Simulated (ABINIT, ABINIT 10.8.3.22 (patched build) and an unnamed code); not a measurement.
## NaF (Villiaumite): one GW calculation in two programs

Wanted: a cross-check of GW on NaF (Villiaumite) between programs and kinds of potentials.

Main program and level: ABINIT 10.8.3.22 (patched build) and the unnamed code; PBEsol and many-body steps on it, plane waves.

## (1) Starting point

It takes space group Fm-3m (No. 225, cubic). Conventional cell: a = 4.640 Å, b = 4.640 Å, c = 4.640 Å, α = 90.00°, β = 90.00°, γ = 90.00°. Nearest to Na lie 6 F at 2.32 Å. Nearest to F lie 6 Na at 2.32 Å. Farther neighbours and most contacts between anions are not listed.

The cell and positions come from the Crystallography Open Database and are kept as given unless a step says otherwise.

## (2) Empty states on the mesh, 4×4×4 mesh, 90 bands

This step: ABINIT 10.8.3.22 (patched build); DFT, PBEsol, plane waves, norm-conserving pseudopotentials.

The sums over transitions need many empty states on a uniform mesh; this step solves for them.

Contents of run.abi:

```
acell 3*1.0 Angstrom
rprim 
  -0.000000000000 2.320000000000 2.320000000000
  2.320000000000 -0.000000000000 2.320000000000
  2.320000000000 2.320000000000 -0.000000000000
ntypat 2
znucl 11 9
natom 2
typat 1 2
xred 
  0.000000000000 0.000000000000 0.000000000000
  0.500000000000 0.500000000000 0.500000000000
pp_dirpath "pseudos"
pseudos "Na.upf, F.upf"
ecut 38
ngkpt 4 4 4
nshiftk 1
shiftk 0 0 0
kptopt 1
chksymbreak 0
iscf -2
irdden 1
istwfk *1
nband 90
nbdbuf 8
tolwfr 1e-09
nstep 60
prtvol 0
indata_prefix "in"
outdata_prefix "out"
tmpdata_prefix "tmp"
```

Command:

```bash
$ abinit run.abi > log
```

Numbers of over 12 decimals in the logs are rounded to 6 here.

What it wrote:

```text
.Version 10.8.3.22 of ABINIT. v10.8.2 released Aug 2026.

 Symmetries : space group Fm -3 m (#225); Bravais cF (face-center cubic)
[... echo of the input left out ...]
== DATASET  1 ==================================================================
-   mpi_nproc: 1, omp_nthreads: -1 (-1 if OMP is not activated)

--- !DatasetInfo
iteration_state: {dtset: 1, }
dimensions: {natom: 2, nkpt: 8, mband: 90, nsppol: 1, nspinor: 1, nspden: 1, mpw: 1917, }
cutoff_energies: {ecut:  38.0, pawecutdg:  -1.0, }
[...]
4.26576    4.26576    4.26576    4.47887    4.47887    4.50510    4.50510    4.50510
   4.59000    4.60142    4.60142    4.60142    4.63970    4.63970    4.66159    4.70974
   4.70978    4.71025
 prteigrs : prtvol=0 or 1, do not print more k-points.

== END DATASET(S) ==============================================================
================================================================================

 -outvars: echo values of variables after computation  --------
            nband          90
             nkpt           8
          spgroup         225
 [... the other variables as echoed above ...]

 Calculation completed.
```

Wall time 22 s (1 MPI rank of Arm Neoverse V2, shared host); peak memory 0.08 GiB.

Numbers from this step:

```
gap                                                           : 6.181 eV
k of the valence top                                          : 0, 0, 0
k of the conduction bottom                                    : 0, 0, 0
least direct gap                                              : 6.181 eV
k points computed                                             : 8
lowest point of the top converged band, above the valence top : 116.0911 eV
```

On this mesh the gap is 6.181 eV.

The density comes from a self-consistent run that is not shown.

## (3) Screening, 4×4×4 mesh, 38 bands, screening to 141.5 eV

The RPA dielectric matrix is built and inverted for each q.

This step: RPA screening on PBEsol, plane waves, norm-conserving pseudopotentials.

Changes to run.abi since step 2:

```diff
@@ -20,10 +20,11 @@
 chksymbreak 0
-iscf -2
-irdden 1
 istwfk *1
-nband 90
-nbdbuf 8
-tolwfr 1e-09
-nstep 60
-prtvol 0
+occopt 1
+irdwfk 1
+optdriver 3
+nband 38
+ecuteps 5.2
+inclvkb 2
+awtr 1
+symchi 1
 indata_prefix "in"
```

Command:

```bash
$ abinit run.abi > log
```

What it wrote:

```text
.Version 10.8.3.22 of ABINIT. v10.8.2 released Aug 2026.

 Symmetries : space group Fm -3 m (#225); Bravais cF (face-center cubic)
[... echo of the input left out ...]
== DATASET  1 ==================================================================
-   mpi_nproc: 1, omp_nthreads: -1 (-1 if OMP is not activated)

--- !DatasetInfo
iteration_state: {dtset: 1, }
dimensions: {natom: 2, nkpt: 8, mband: 38, nsppol: 1, nspinor: 1, nspden: 1, mpw: 1917, }
cutoff_energies: {ecut:  38.0, pawecutdg:  -1.0, }
electrons: {nelect:   1.60000000E+01, charge:   0.00000000E+00, occopt:   1.00000000E+00, tsmear:   1.00000000E-02, }

 SCREENING: Calculation of the susceptibility and dielectric matrices

 Based on a program developped by R.W. Godby, V. Olevano, G. Onida, and L. Reining.
 Incorporated in ABINIT by V. Olevano, G.-M. Rignanese, and M. Torrent.
.Using double precision arithmetic ; gwpc =  8

[... cell and pseudopotentials left out ...]
--------------------------------------------------------------------------------

 ==== K-mesh for the wavefunctions ====
 Number of points in the irreducible wedge :     8
[... list of points left out ...]
 Together with 48 symmetry operations and time-reversal symmetry
 yields    64 points in the full Brillouin Zone.

 ==== Q-mesh for the screening function ====
 Number of points in the irreducible wedge :     8
[... list of points left out ...]
 Together with 48 symmetry operations and time-reversal symmetry
 yields    64 points in the full Brillouin Zone.

 setmesh: FFT mesh size selected  =    24x   24x   24
          total number of points  =        13824

 vcoul_init : cutoff-mode = AUXILIARY_FUNCTION
 q-points for optical limit:   1
     1)      0.000010    0.000020    0.000030

- screening: taking advantage of time-reversal symmetry
- Maximum band index for partially occupied states nbvw = 8
- Remaining bands to be divided among processors   nbcw = 30
- Number of bands treated by each node ~30

 Number of electrons calculated from density =   16.0000; Expected =   16.0000
 average of density, n =  0.094936
 r_s =    1.3599
 omega_plasma =   29.7215 [eV]

 calculating chi0 at frequencies [eV] :
  1    0.000000E+00    0.000000E+00
  2    0.000000E+00    2.972147E+01

--------------------------------------------------------------------------------
  q-point number  1        q = ( 0.000000, 0.000000, 0.000000) [r.l.u.]
--------------------------------------------------------------------------------
[... chi0 elements left out ...]
 For q-point:  0.000010 0.000020 0.000030
  dielectric constant =   1.8165
  dielectric constant without local fields =   1.9044

  Average fulfillment of the sum rule on Im[epsilon] for q-point    1 :     34.06  [%]
[... wings left out ...]
  q-point number  2        q = ( 0.250000, 0.000000, 0.000000) [r.l.u.]
--------------------------------------------------------------------------------
[... chi0 elements left out ...]
  Average fulfillment of the sum rule on Im[epsilon] for q-point    2 :     50.71  [%]

 [... 6 further q-points ...]
```

Wall time 8.5 s (1 MPI rank); peak memory 0.14 GiB.

Numbers from this step:

```
ε∞ with local fields, on this mesh, along the program's q direction : 1.817
the same without local fields                                       : 1.904
plasma frequency                                                    : 29.72 eV
plane waves in the screening matrix                                 : 113
```

Local fields lower ε∞ by 5 %. On a Γ-centred mesh this coarse the value itself is usually too large, while a short band sum pulls it down.

## (4) ABINIT, norm-conserving, Godby-Needs plasmon pole

The self-energy is evaluated for the states that the input lists, and the levels follow from it, in one-shot runs by the linearised quasiparticle equation.

This step: G0W0 on PBEsol, plane waves, norm-conserving pseudopotentials.

Changes to run.abi since step 3:

```diff
@@ -23,8 +23,15 @@
 irdwfk 1
-optdriver 3
+optdriver 4
 nband 38
+gwcalctyp 0
+ecutsigx 38
+symsigma 1
+nkptgw 1
+kptgw 
+  0.0000000000 0.0000000000 0.0000000000
+bdgw 
+  6 12
 ecuteps 5.2
-inclvkb 2
-awtr 1
-symchi 1
+irdscr 1
+ppmodel 1
 indata_prefix "in"
```

Command:

```bash
$ abinit run.abi > log
```

What it wrote:

```text
.Version 10.8.3.22 of ABINIT. v10.8.2 released Aug 2026.

 Symmetries : space group Fm -3 m (#225); Bravais cF (face-center cubic)
[... echo of the input left out ...]
== DATASET  1 ==================================================================
-   mpi_nproc: 1, omp_nthreads: -1 (-1 if OMP is not activated)

--- !DatasetInfo
iteration_state: {dtset: 1, }
dimensions: {natom: 2, nkpt: 8, mband: 38, nsppol: 1, nspinor: 1, nspden: 1, mpw: 1917, }
cutoff_energies: {ecut:  38.0, pawecutdg:  -1.0, }
electrons: {nelect:   1.60000000E+01, charge:   0.00000000E+00, occopt:   1.00000000E+00, tsmear:   1.00000000E-02, }

 SIGMA: Calculation of the GW corrections

 Based on a program developped by R.W. Godby, V. Olevano, G. Onida, and L. Reining.
 Incorporated in ABINIT by V. Olevano, G.-M. Rignanese, and M. Torrent.
.Using double precision arithmetic ; gwpc =  8

[... cell and pseudopotentials left out ...]
--------------------------------------------------------------------------------

 ==== K-mesh for the wavefunctions ====
 Number of points in the irreducible wedge :     8
[... list of points left out ...]
 Together with 48 symmetry operations and time-reversal symmetry
 yields    64 points in the full Brillouin Zone.

 ==== Q-mesh for screening function ====
 Number of points in the irreducible wedge :     8
[... list of points left out ...]
 Together with 48 symmetry operations and time-reversal symmetry
 yields    64 points in the full Brillouin Zone.

 vcoul_init : cutoff-mode = AUXILIARY_FUNCTION
 q-points for optical limit:   1
     1)      0.000010    0.000020    0.000030
 setmesh: FFT mesh size selected  =    36x   36x   36
          total number of points  =        46656

 Number of electrons calculated from density =   16.0000; Expected =   16.0000
 average of density, n =  0.094936
 r_s =    1.3599
 omega_plasma =   29.7215 [eV]

 === KS Band Gaps ===
  >>>> For spin  1
   Minimum direct gap =   6.1803 [eV], located at k-point      :   0.0000  0.0000  0.0000
   Fundamental gap    =   6.1803 [eV], Top of valence bands at :   0.0000  0.0000  0.0000
                                       Bottom of conduction at :   0.0000  0.0000  0.0000
 SIGMA fundamental parameters:
 PLASMON POLE MODEL  1
 number of plane-waves for SigmaX                 1917
 number of plane-waves for SigmaC and W            113
 number of plane-waves for wavefunctions          1917
 number of bands                                    38
 number of independent spin polarizations            1
 number of spinorial components                      1
 number of k-points in IBZ                           8
 number of q-points in IBZ                           8
 number of symmetry operations                      48
 number of k-points in BZ                           64
 number of q-points in BZ                           64
 number of frequencies for dSigma/dE                 9
 frequency step for dSigma/dE [eV]                0.25
 number of omega for Sigma on real axis              0
 max omega for Sigma on real axis  [eV]           0.00
 zcut for avoiding poles [eV]                     0.10

 EPSILON^-1 parameters (SCR file):
 dimension of the eps^-1 matrix on file            113
 dimension of the eps^-1 matrix used               113
 number of plane-waves for wavefunctions          1917
 number of bands                                    38
 number of q-points in IBZ                           8
 number of frequencies                               2
 number of real frequencies                          1
 number of imag frequencies                          1

 matrix elements of self-energy operator (all in [eV])

 Perturbative Calculation

--- !SelfEnergy_ee
iteration_state: {dtset: 1, }
kpoint     : [   0.000,    0.000,    0.000, ]
spin       : 1
KS_gap     :    6.180
QP_gap     :   10.453
Delta_QP_KS:    4.273
data: !SigmaeeData |
     Band     E0 <VxcDFT>   SigX SigC(E0)      Z dSigC/dE  Sig(E)    E-E0       E
        6  -1.485 -22.214 -30.058   4.736   0.822  -0.216 -24.769  -2.555  -4.039
        7  -1.485 -22.214 -30.058   4.736   0.822  -0.216 -24.769  -2.555  -4.039
        8  -1.485 -22.214 -30.058   4.736   0.822  -0.216 -24.769  -2.555  -4.039
        9   4.696  -9.609  -5.258  -2.450   0.904  -0.106  -7.890   1.718   6.414
       10  17.416  -7.362  -2.141  -2.922   0.905  -0.104  -5.280   2.082  19.498
       11  17.416  -7.362  -2.141  -2.922   0.905  -0.104  -5.280   2.082  19.498
       12  17.416  -7.362  -2.141  -2.922   0.905  -0.104  -5.280   2.082  19.498

== END DATASET(S) ==============================================================
================================================================================

 -outvars: echo values of variables after computation  --------
           etotal      0.0000000000E+00
            nband          38
             nkpt           8
          spgroup         225
 [... the other variables as echoed above ...]

 Calculation completed.
```

Elapsed: 2.9 s, on 1 MPI rank; peak memory 0.14 GiB.

Numbers from this step:

```
G0W0 gap on the points computed              : 10.45 eV
starting gap on the mesh                     : 6.181 eV
k of the valence top                         : 0, 0, 0
k of the conduction bottom                   : 0, 0, 0
Z at the valence top                         : 0.822
Z at the conduction bottom                   : 0.904
least direct G0W0 gap on the computed points : 10.45 eV
```

The gap on the mesh goes from 6.18 eV to 10.45 eV, a correction of +4.27 eV.

## (5) Screening, 4×4×4 mesh, 38 bands, screening to 141.5 eV

This step: RPA screening on PBEsol, plane waves, norm-conserving pseudopotentials.

Changes to run.abi since step 4:

```diff
@@ -23,15 +23,14 @@
 irdwfk 1
-optdriver 4
+optdriver 3
 nband 38
-gwcalctyp 0
-ecutsigx 38
-symsigma 1
-nkptgw 1
-kptgw 
-  0.0000000000 0.0000000000 0.0000000000
-bdgw 
-  6 12
 ecuteps 5.2
-irdscr 1
-ppmodel 1
+inclvkb 2
+awtr 1
+symchi 1
+gwcalctyp 2
+nfreqre 16
+freqremax 40 eV
+nfreqim 8
+spmeth 1
+nomegasf 120
 indata_prefix "in"
```

Command:

```bash
$ abinit run.abi > log
```

What it wrote:

```text
.Version 10.8.3.22 of ABINIT. v10.8.2 released Aug 2026.

 Symmetries : space group Fm -3 m (#225); Bravais cF (face-center cubic)
[... echo of the input left out ...]
== DATASET  1 ==================================================================
-   mpi_nproc: 1, omp_nthreads: -1 (-1 if OMP is not activated)

--- !DatasetInfo
iteration_state: {dtset: 1, }
dimensions: {natom: 2, nkpt: 8, mband: 38, nsppol: 1, nspinor: 1, nspden: 1, mpw: 1917, }
cutoff_energies: {ecut:  38.0, pawecutdg:  -1.0, }
electrons: {nelect:   1.60000000E+01, charge:   0.00000000E+00, occopt:   1.00000000E+00, tsmear:   1.00000000E-02, }

 SCREENING: Calculation of the susceptibility and dielectric matrices

 Based on a program developped by R.W. Godby, V. Olevano, G. Onida, and L. Reining.
 Incorporated in ABINIT by V. Olevano, G.-M. Rignanese, and M. Torrent.
.Using double precision arithmetic ; gwpc =  8

[... cell and pseudopotentials left out ...]
--------------------------------------------------------------------------------

 ==== K-mesh for the wavefunctions ====
 Number of points in the irreducible wedge :     8
[... list of points left out ...]
 Together with 48 symmetry operations and time-reversal symmetry
 yields    64 points in the full Brillouin Zone.

 ==== Q-mesh for the screening function ====
 Number of points in the irreducible wedge :     8
[... list of points left out ...]
 Together with 48 symmetry operations and time-reversal symmetry
 yields    64 points in the full Brillouin Zone.

 setmesh: FFT mesh size selected  =    24x   24x   24
          total number of points  =        13824

 vcoul_init : cutoff-mode = AUXILIARY_FUNCTION
 q-points for optical limit:   1
     1)      0.000010    0.000020    0.000030

- screening: taking advantage of time-reversal symmetry
- Maximum band index for partially occupied states nbvw = 8
- Remaining bands to be divided among processors   nbcw = 30
- Number of bands treated by each node ~30

 Number of electrons calculated from density =   16.0000; Expected =   16.0000
 average of density, n =  0.094936
 r_s =    1.3599
 omega_plasma =   29.7215 [eV]

 calculating chi0 at frequencies [eV] :
  1    0.000000E+00    0.000000E+00
  2    2.666667E+00    0.000000E+00
  3    5.333333E+00    0.000000E+00
[...]
23    0.000000E+00    7.569542E+01
 24    0.000000E+00    1.065800E+02

--------------------------------------------------------------------------------
  q-point number  1        q = ( 0.000000, 0.000000, 0.000000) [r.l.u.]
--------------------------------------------------------------------------------
[... chi0 elements left out ...]
  [... further frequencies ...]

 No. of calculated frequencies >  15, stop printing
 For q-point:  0.000010 0.000020 0.000030
  dielectric constant =   1.8177
  dielectric constant without local fields =   1.9058

  Average fulfillment of the sum rule on Im[epsilon] for q-point    1 :     34.06  [%]
[... wings left out ...]
  q-point number  2        q = ( 0.250000, 0.000000, 0.000000) [r.l.u.]
--------------------------------------------------------------------------------
[... chi0 elements left out ...]
  [... further frequencies ...]

 No. of calculated frequencies >  15, stop printing
  Average fulfillment of the sum rule on Im[epsilon] for q-point    2 :     50.71  [%]

 [... 6 further q-points ...]
```

Run time: 12 s. Hardware: 1 MPI rank; peak memory 0.17 GiB.

Numbers from this step:

```yaml
eps_infinity_with_local_fields_on_this_mesh_along_the_program_s_q_direction: 1.818
the_same_without_local_fields: 1.906
plasma_frequency: 29.72 eV
plane_waves_in_the_screening_matrix: 113
```

(Part 1 of 2 ends here.)

[Paths, hosts, dates, memory and timing lines, banners, echoed tables and standing remarks are left out of the program output.]

[Logs are printed without paths, hosts, clocks, repeated set-up lines and the standing remarks that a program may print on its own settings, such as how far it seeks lower states.]

[Runs of the session that timed out or met a known fault of the program may be left out.]

[Hosts, paths, dates, database ids (printed as entryN), source tags and the programs' standing remarks are cut or masked in the printed files.]

[G0W0 gaps are taken among the corrected bands and points alone; a level outside them can change the order at an edge.]

[Where the unnamed code stands beside ABINIT at settings called matched, ABINIT's density can come from a denser mesh and the files from another edition; pairs whose starting gaps differed by over 0.03 eV were left out, so agreement reads better than it is.]
